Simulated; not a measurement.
**Si_O (0) in a 96-atom cell of HfO2 (P2_1/c)**

Aim: the structure, spin and electronic states of Si_O in HfO2 (P2_1/c) with charge 0. The model is a cell of 96 host atoms with 1 O taken out and 1 Si put in.

Calculated with an electronic-structure code; plane-wave PAW DFT, r2SCAN; relaxation and single points of a defect supercell.

## (1) The starting structure

The cell holds 96 atoms: 32 Hf, 63 O and 1 Si. Its edges and angles: a = 10.229 Å, b = 10.363 Å, c = 10.593 Å, α = 90.0°, β = 99.5°, γ = 90.0°. It derives from HfO2 (space group P2_1/c). Nearest the centre at fractional (0.535, 0.583, 0.422): Si84 at 0.00 Å, Hf73 at 2.04 Å, Hf2 at 2.05 Å, Hf88 at 2.14 Å, O91 at 2.53 Å, O22 at 2.57 Å, O81 at 2.79 Å, O93 at 2.79 Å.

The host's dielectric constants go in as inputs: principal values (4.68, 5.06, 5.10) for the electrons alone, principal values (15.30, 19.46, 21.76) with the ions, computed on the host (DFPT, PBEsol, on the r2SCAN cell), and a cell off the functional's own equilibrium shifts the ionic part.

The cell's shortest repeat is 10.2 Å.

## (2) Relaxing the atoms, r2SCAN

Each atom starts 0.05 Å or so off its site in a random direction. Forces are taken at one point at (¼, ¼, ¼).

File q0.relax/input.yaml:

```yaml
crystal:
  lattice:
    - [10.22945049, 0.0, 0.00878192]
    - [0.0, 10.36262867, 0.0]
    - [-1.7504376, 0.0, 10.44767514]
  atoms:
    - { symbol: Hf, position: [0.13808867, 0.22908642, 0.35413071] }
    - { symbol: Hf, position: [0.36191133, 0.47908642, 0.39586929] }
    - { symbol: Hf, position: [0.36191133, 0.27091358, 0.14586929] }
[... 1 atom line left out ...]
    - { symbol: O, position: [0.22399849, 0.37118579, 0.48921096] }
[... 2 atom lines left out ...]
    - { symbol: O, position: [0.22399849, 0.37881421, 0.23921096] }
[... 1 atom line left out ...]
    - { symbol: O, position: [0.46502867, 0.41673768, 0.07786839] }
    - { symbol: O, position: [0.46502867, 0.33326232, 0.32786839] }
[... 3 atom lines left out ...]
    - { symbol: Hf, position: [0.36191133, 0.27091358, 0.64586929] }
[... 6 atom lines left out ...]
    - { symbol: O, position: [0.46502867, 0.41673768, 0.57786839] }
[... 2 atom lines left out ...]
    - { symbol: Hf, position: [0.13808867, 0.72908642, 0.35413071] }
    - { symbol: Hf, position: [0.36191133, 0.97908642, 0.39586929] }
    - { symbol: Hf, position: [0.36191133, 0.77091358, 0.14586929] }
    - { symbol: Hf, position: [0.13808867, 0.52091358, 0.10413071] }
    - { symbol: O, position: [0.22399849, 0.87118579, 0.48921096] }
    - { symbol: O, position: [0.27600151, 0.62118579, 0.26078904] }
    - { symbol: O, position: [0.27600151, 0.62881421, 0.01078904] }
    - { symbol: O, position: [0.22399849, 0.87881421, 0.23921096] }
[... 1 atom line left out ...]
    - { symbol: O, position: [0.46502867, 0.91673768, 0.07786839] }
    - { symbol: O, position: [0.46502867, 0.83326232, 0.32786839] }
[... 3 atom lines left out ...]
    - { symbol: Hf, position: [0.36191133, 0.77091358, 0.64586929] }
    - { symbol: Hf, position: [0.13808867, 0.52091358, 0.60413071] }
[... 1 atom line left out ...]
    - { symbol: O, position: [0.27600151, 0.62118579, 0.76078904] }
    - { symbol: O, position: [0.27600151, 0.62881421, 0.51078904] }
[... 2 atom lines left out ...]
    - { symbol: O, position: [0.46502867, 0.91673768, 0.57786839] }
[... 2 atom lines left out ...]
    - { symbol: Hf, position: [0.63808867, 0.22908642, 0.35413071] }
    - { symbol: Hf, position: [0.86191133, 0.47908642, 0.39586929] }
[... 2 atom lines left out ...]
    - { symbol: O, position: [0.72399849, 0.37118579, 0.48921096] }
[... 2 atom lines left out ...]
    - { symbol: O, position: [0.72399849, 0.37881421, 0.23921096] }
[... 6 atom lines left out ...]
    - { symbol: Hf, position: [0.86191133, 0.27091358, 0.64586929] }
    - { symbol: Hf, position: [0.63808867, 0.02091358, 0.60413071] }
[... 3 atom lines left out ...]
    - { symbol: O, position: [0.72399849, 0.37881421, 0.73921096] }
[... 1 atom line left out ...]
    - { symbol: O, position: [0.96502867, 0.41673768, 0.57786839] }
[... 2 atom lines left out ...]
    - { symbol: Hf, position: [0.63808867, 0.72908642, 0.35413071] }
[... 2 atom lines left out ...]
    - { symbol: Hf, position: [0.63808867, 0.52091358, 0.10413071] }
    - { symbol: O, position: [0.72399849, 0.87118579, 0.48921096] }
    - { symbol: O, position: [0.77600151, 0.62118579, 0.26078904] }
[... 1 atom line left out ...]
    - { symbol: O, position: [0.72399849, 0.87881421, 0.23921096] }
    - { symbol: O, position: [0.53497133, 0.66673768, 0.17213161] }
[... 2 atom lines left out ...]
    - { symbol: Si, position: [0.53497133, 0.58326232, 0.42213161] }
    - { symbol: Hf, position: [0.63808867, 0.72908642, 0.85413071] }
[... 1 atom line left out ...]
    - { symbol: Hf, position: [0.86191133, 0.77091358, 0.64586929] }
    - { symbol: Hf, position: [0.63808867, 0.52091358, 0.60413071] }
[... 1 atom line left out ...]
    - { symbol: O, position: [0.77600151, 0.62118579, 0.76078904] }
    - { symbol: O, position: [0.77600151, 0.62881421, 0.51078904] }
    - { symbol: O, position: [0.72399849, 0.87881421, 0.73921096] }
    - { symbol: O, position: [0.53497133, 0.66673768, 0.67213161] }
[... 2 atom lines left out ...]
    - { symbol: O, position: [0.53497133, 0.58326232, 0.92213161] }
  host:
    repeats: [2, 2, 2]
    atoms:
      - { symbol: Hf, position: [0.27617734, 0.45817284, 0.70826142] }
      - { symbol: Hf, position: [0.72382266, 0.95817284, 0.79173858] }
      # ... 10 more atoms of the perfect host
basis:
  ecutwfc: 500
  xc_grid: 2
hamiltonian:
  xc: r2scan
  pseudopotentials: { kind: paw, paw: { folder: soft_1 } }
kpoints:
  mp_grid: { grid: [1, 1, 1], shift: [0.25, 0.25, 0.25] }
scf:
  occupations: { method: fixed }
  max_iter: 100
output:
  forces: true
  charged_corrections:
    epsilon: [[5.04, 0.0, 0.14], [0.0, 5.06, 0.0], [0.14, 0.0, 4.74]]
    static_epsilon: [[21.35, 0.0, 1.58], [0.0, 19.46, 0.0], [1.58, 0.0, 15.71]]
    defect_position: [0.534971, 0.583262, 0.422132]
relax:
  f_tol: 0.02
  max_steps: 80
  random_displacement: { amplitude: 0.05, seed: 5697 }
checkpoint:
  write: "../q0.relax.run"
  compress: false
  write_wavefunctions: true
  write_every: 100000
```

Command:

```sh
$ dft run input.yaml --threads 32 --pin off --max-ram 56524MiB --backend cuda --events-out ev --progress --plain --runs-dir out --max-vram 78GiB
```

The log of the run:

```text
[... repeated set-up lines and file paths are left out, and long positions are rounded to six places ...]
Engine: dft, aarch64-unknown-linux-gnu
[...]
Pseudopotential: Hf, paw, valence charge 26, recommended cutoff 500 eV (meta_gga), soft_1/Hf.paw
Pseudopotential: O, paw, valence charge 6, recommended cutoff 500 eV (meta_gga), soft_1/O.paw
Pseudopotential: Si, paw, valence charge 4, recommended cutoff 500 eV (meta_gga), soft_1/Si.paw
Functional definition: r2SCAN
[...]
Crystal: 96 atoms, lattice volume = 1107.655 Å³
Basis set: ecut = 500 eV, 28081 PW (Γ), exchange–correlation on 150×160×160 points (8 copies of the dense FFT grid, shifted against one another)
Bands: 729, of which v1, the nominal top of the filled ones, is band 607 counted from 1 (606 counted from 0)
[...]
k-points: 1
[...]
SCF 1 converged in 17 iterations: F = -540120.833530 eV  dr2 = 1.82e-6
[...]
relax step   1: F+E_penalty+E_count = -540120.83353044 eV  Δ(F+E_penalty+E_count) = +0.000e0 eV  max|allowed force component| = 9.884e0 eV/Å  Δτ_max = 0.0000 Å  (17 SCF iters, dr2 threshold 1.00e-5 eV [...]
[... the SCF cycles and remarks between the steps are left out from here to the last step ...]
relax step   9: F+E_penalty+E_count = -540131.10419715 eV  Δ(F+E_penalty+E_count) = -7.029e-2 eV  max|allowed force component| = 6.942e-1 eV/Å  Δτ_max = 0.0960 Å  (6 SCF iters, dr2 threshold 1.00e-4 e [...]
relax step  11: F+E_penalty+E_count = -540131.25174633 eV  Δ(F+E_penalty+E_count) = -2.190e-2 eV  max|allowed force component| = 1.986e0 eV/Å  Δτ_max = 0.1952 Å  (7 SCF iters, dr2 threshold 5.53e-5 eV [...]
[...]
relax step  19: F+E_penalty+E_count = -540131.60385273 eV  Δ(F+E_penalty+E_count) = -2.025e-3 eV  max|allowed force component| = 3.076e-2 eV/Å  Δτ_max = 0.0067 Å  (5 SCF iters, dr2 threshold 3.17e-6 e [...]
[...]
SCF converged after 2 iterations
[...]
```

It took 27 s on 1 × NVIDIA GB200 with 32 threads of Arm Neoverse V2, shared host; peak memory 2.6 GiB.

Step by step:

| step | energy less that of the first step (eV) | largest force component (eV/Å) |
| --- | --- | --- |
| 1 | 0.0000 | 9.8843 |
| 2 | -5.2902 | 4.1844 |
| 3 | -8.0386 | 1.3928 |
| 4 | -8.8035 | 1.2754 |
| 5 | -9.3296 | 0.9183 |
| 6 | -9.7348 | 0.6759 |
| 7 | -10.0191 | 0.6217 |
| 8 | -10.2004 | 0.4592 |
| 9 | -10.2707 | 0.6942 |
| 10 | -10.3963 | 0.4041 |
| 11 | -10.4182 | 1.9859 |
| 12 | -10.6515 | 0.5320 |
| 13 | -10.6699 | 0.8416 |
| 14 | -10.7402 | 0.1626 |
| 15 | -10.7350 | 0.4702 |
| 16 | -10.7579 | 0.1472 |
| 17 | -10.7615 | 0.2097 |
| 18 | -10.7683 | 0.1087 |
| 19 | -10.7703 | 0.0308 |
| 20 | -10.7709 | 0.0168 |

Relaxation step 15 was tried and not accepted.

The atoms that moved most (Å, from the sites as typed, ahead of the random displacement, the mean shift of all atoms taken out):

| atom | dx | dy | dz | length |
| --- | --- | --- | --- | --- |
| Si84 | 0.318 | -0.852 | -0.829 | 1.231 |
| O81 | 0.209 | 0.332 | -0.301 | 0.494 |
| Hf2 | -0.338 | 0.081 | 0.049 | 0.351 |
| O11 | 0.159 | 0.121 | 0.084 | 0.217 |
| O78 | 0.161 | 0.053 | -0.059 | 0.179 |
| O34 | -0.081 | 0.138 | 0.059 | 0.170 |
| O5 | -0.121 | -0.078 | 0.078 | 0.164 |
| O53 | 0.034 | -0.143 | 0.071 | 0.163 |

The largest force component ends at 0.0168 eV/Å, within the tolerance of 0.02 eV/Å. The energy fell by 10.77 eV, counted from the randomly displaced start.

Neighbours of Si84 at the end:

| atom | distance (Å) |
| --- | --- |
| O11 | 1.768 |
| Hf2 | 2.460 |
| Hf73 | 2.561 |
| O56 | 2.627 |
| O53 | 2.671 |
| Hf76 | 2.769 |
| Hf88 | 2.778 |
| O10 | 2.935 |
| O81 | 2.940 |
| O22 | 2.949 |

Among the atoms that came to bonding distance: O11–Si84 1.77 Å (from 2.83).

## (3) Levels and charges at this geometry

The relaxed structure is kept and the sampling changed to a 2×2×2 shifted mesh. This run also reports how far each state near the gap is spread.

The sampling is now a 2×2×2 shifted mesh.

File q0.point/input.yaml:

```yaml
crystal:
  checkpoint: "../q0.relax.run"
  host: checkpoint
basis:
  ecutwfc: 500
  xc_grid: 2
hamiltonian:
  xc: r2scan
  pseudopotentials: { kind: paw, paw: { folder: soft_1 } }
kpoints:
  mp_grid: { grid: [2, 2, 2], shift: [0.5, 0.5, 0.5] }
scf:
  occupations: { method: fermi_dirac, width: 0.01 }
  max_iter: 100
output:
  forces: true
  eigenvalues: true
  charged_corrections:
    epsilon: [[5.04, 0.0, 0.14], [0.0, 5.06, 0.0], [0.14, 0.0, 4.74]]
    static_epsilon: [[21.35, 0.0, 1.58], [0.0, 19.46, 0.0], [1.58, 0.0, 15.71]]
    defect_position: [0.534971, 0.583262, 0.422132]
  eigenstates: { localisation: true }
  populations: true
  band_densities: [{ bands: [v1, v1] }, { bands: [c1, c1] }]
  write_density: true
  write_potential: true
  volumetric_format: npy
checkpoint:
  read: "../q0.relax.run"
  write: "../q0.point.run"
  compress: false
  write_wavefunctions: false
  write_every: 100000
```

The log of the run:

```text
crystal.checkpoint: the structure is that of <dir>, a `relax` run, at its step 20: its result, under r2scan at a charge of 0 e; 96 atoms read, 0 with a starting moment; crystal.structure_sha256 for th [...]
[...]
Crystal: 96 atoms, lattice volume = 1107.655 Å³
Basis set: ecut = 500 eV, 28081 PW (Γ), exchange–correlation on 150×160×160 points (8 copies of the dense FFT grid, shifted against one another)
Bands: 729, of which v1, the nominal top of the filled ones, is band 607 counted from 1 (606 counted from 0)
[...]
SCF iter   2: F=—  HF=-540131.596598 eV  |F-HF|=—  |Δ(HF+E_count)|=   7.01e-3  Δρ=3.12e-5  dr2=7.76e-6  dr2_τ=4.91e-7  ethr=2.90e-9  ⟨swp⟩=2.0  Hψ=3684  notcnv=0
[...]
SCF iter   4: F=—  HF=-540131.596598 eV  |F-HF|=—  |Δ(HF+E_count)|=   9.20e-9  Δρ=3.47e-6  dr2=1.22e-7  dr2_τ=8.22e-9  ethr=9.03e-11  ⟨swp⟩=2.0  Hψ=5334  notcnv=0
SCF iter   5: F=-540131.596598 eV  HF=-540131.596598 eV  |F-HF|=2.10e-8  |Δ(HF+E_count)|=   7.68e-9  Δρ=1.60e-6  dr2=2.55e-8  dr2_τ=2.82e-9  ethr=8.24e-12  ⟨swp⟩=10.0  Hψ=27652  notcnv=0
SCF 1 converged in 5 iterations: F = -540131.596598 eV  dr2 = 2.55e-8
[...]
SCF converged after 5 iterations
[...]
--- Löwdin populations: 96 sites ---
[...]
spilling = 0.002739 (of n_electrons = 1214.000000)
--- Band densities, each state counted as filled ---
[...]
```

Wall time 6.6 s (1 × NVIDIA GB200 with 32 threads); peak memory 4 GiB.

Under r2SCAN at a 2×2×2 shifted mesh the largest force component on this structure is 0.01 eV/Å.

From eigenstates.tsv, first k-point; energies on the run's zero. The participation number counts the atoms that a state is spread over, of 96; bands count from 0.

| spin | band | energy (eV) | occupation | participation | largest share on | share |
| --- | --- | --- | --- | --- | --- | --- |
| both | 601 | 12.339 | 2.00 | 41.8 | O59 | 0.05 |
| both | 602 | 12.389 | 2.00 | 31.5 | O81 | 0.11 |
| both | 603 | 12.512 | 2.00 | 19.3 | O96 | 0.09 |
| both | 604 | 12.582 | 2.00 | 21.3 | O59 | 0.07 |
| both | 605 | 14.746 | 2.00 | 6.5 | Si84 | 0.35 |
| both | 606 | 15.660 | 2.00 | 5.9 | Si84 | 0.38 |
| both | 607 | 17.134 | 0.00 | 12.6 | Hf73 | 0.16 |
| both | 608 | 17.469 | 0.00 | 52.1 | Hf73 | 0.06 |
| both | 609 | 17.548 | 0.00 | 51.1 | Hf73 | 0.06 |
| both | 610 | 17.627 | 0.00 | 47.0 | Hf73 | 0.08 |
| both | 611 | 17.710 | 0.00 | 42.1 | Hf2 | 0.07 |

Under r2SCAN at the first k-point of a 2×2×2 shifted mesh, the highest filled state is spread over 6 of 96 atoms, and the lowest empty one, 1.47 eV above it, is spread over 13 of 96 atoms.

From the caveats of place-levels on the r2SCAN run of this state at a 2×2×2 shifted mesh, each cut to its opening words:

- charge 0: its alignment with the host at atomic sites is doubtful: the mean over the far sites moves by +0.0659 eV from their farther parts to their nearer, more than [...]

## (4) Results

* charge: 0
* total moment: none, the run has no spin polarisation
* energy gained in the first finished relaxation of this state as set up: 10.77 eV, from the randomly displaced start
* largest displacement from the ideal sites: 1.23 Å
* neighbours of Si84: O 1.77, Hf 2.46, Hf 2.56, O 2.63, O 2.67, Hf 2.77, Hf 2.78 Å
* move of Si84 off its site: 1.23 Å
* highest filled state at the first k-point: spread over 6 of 96 atoms
* lowest empty state at the first k-point: 1.47 eV above it, spread over 13 of 96 atoms

What this shows: At charge 0 the cell relaxes by 10.77 eV from its start (a figure that depends in part on that start) in its first finished relaxation; after the last one (r2SCAN) atoms stand up to 1.23 Å from the ideal sites; at the first k-point the highest filled state is spread over 6 of 96 atoms and the lowest empty one lies 1.47 eV above it. place-levels (r2SCAN) holds charge 0 at 0 μB (lowest) and 2 μB (0.68 eV over the lowest), and puts (0/−1) at 4.02 eV (no change of the lowest state) above the valence top, with a gap of 4.60 eV. The energy fell by 10.771 eV from the randomly displaced start; against the sites as typed, Si84 ends farthest off, by 1.23 Å, once the mean shift is taken out. Si84 ends 1.23 Å from where it was put, so the defect's name tells the start alone. What this leaves open: r2SCAN makes the gap too small and tends to spread out bound carriers; spin–orbit coupling, which can matter with heavy atoms, is left out.

[Logs are printed without paths, hosts, clocks, repeated set-up lines and the standing remarks that a program may print on its own settings, such as how far it seeks lower states.]

[Hosts, paths, dates, database ids (printed as entryN), source tags and the programs' standing remarks are cut or masked in the printed files.]

[A defect's name tells the site on which it was built; relaxed atoms can leave that site.]

[For some hosts the program warned that the k-mesh of the response run may be too coarse for force constants and the static dielectric constant; such warnings are not shown here.]
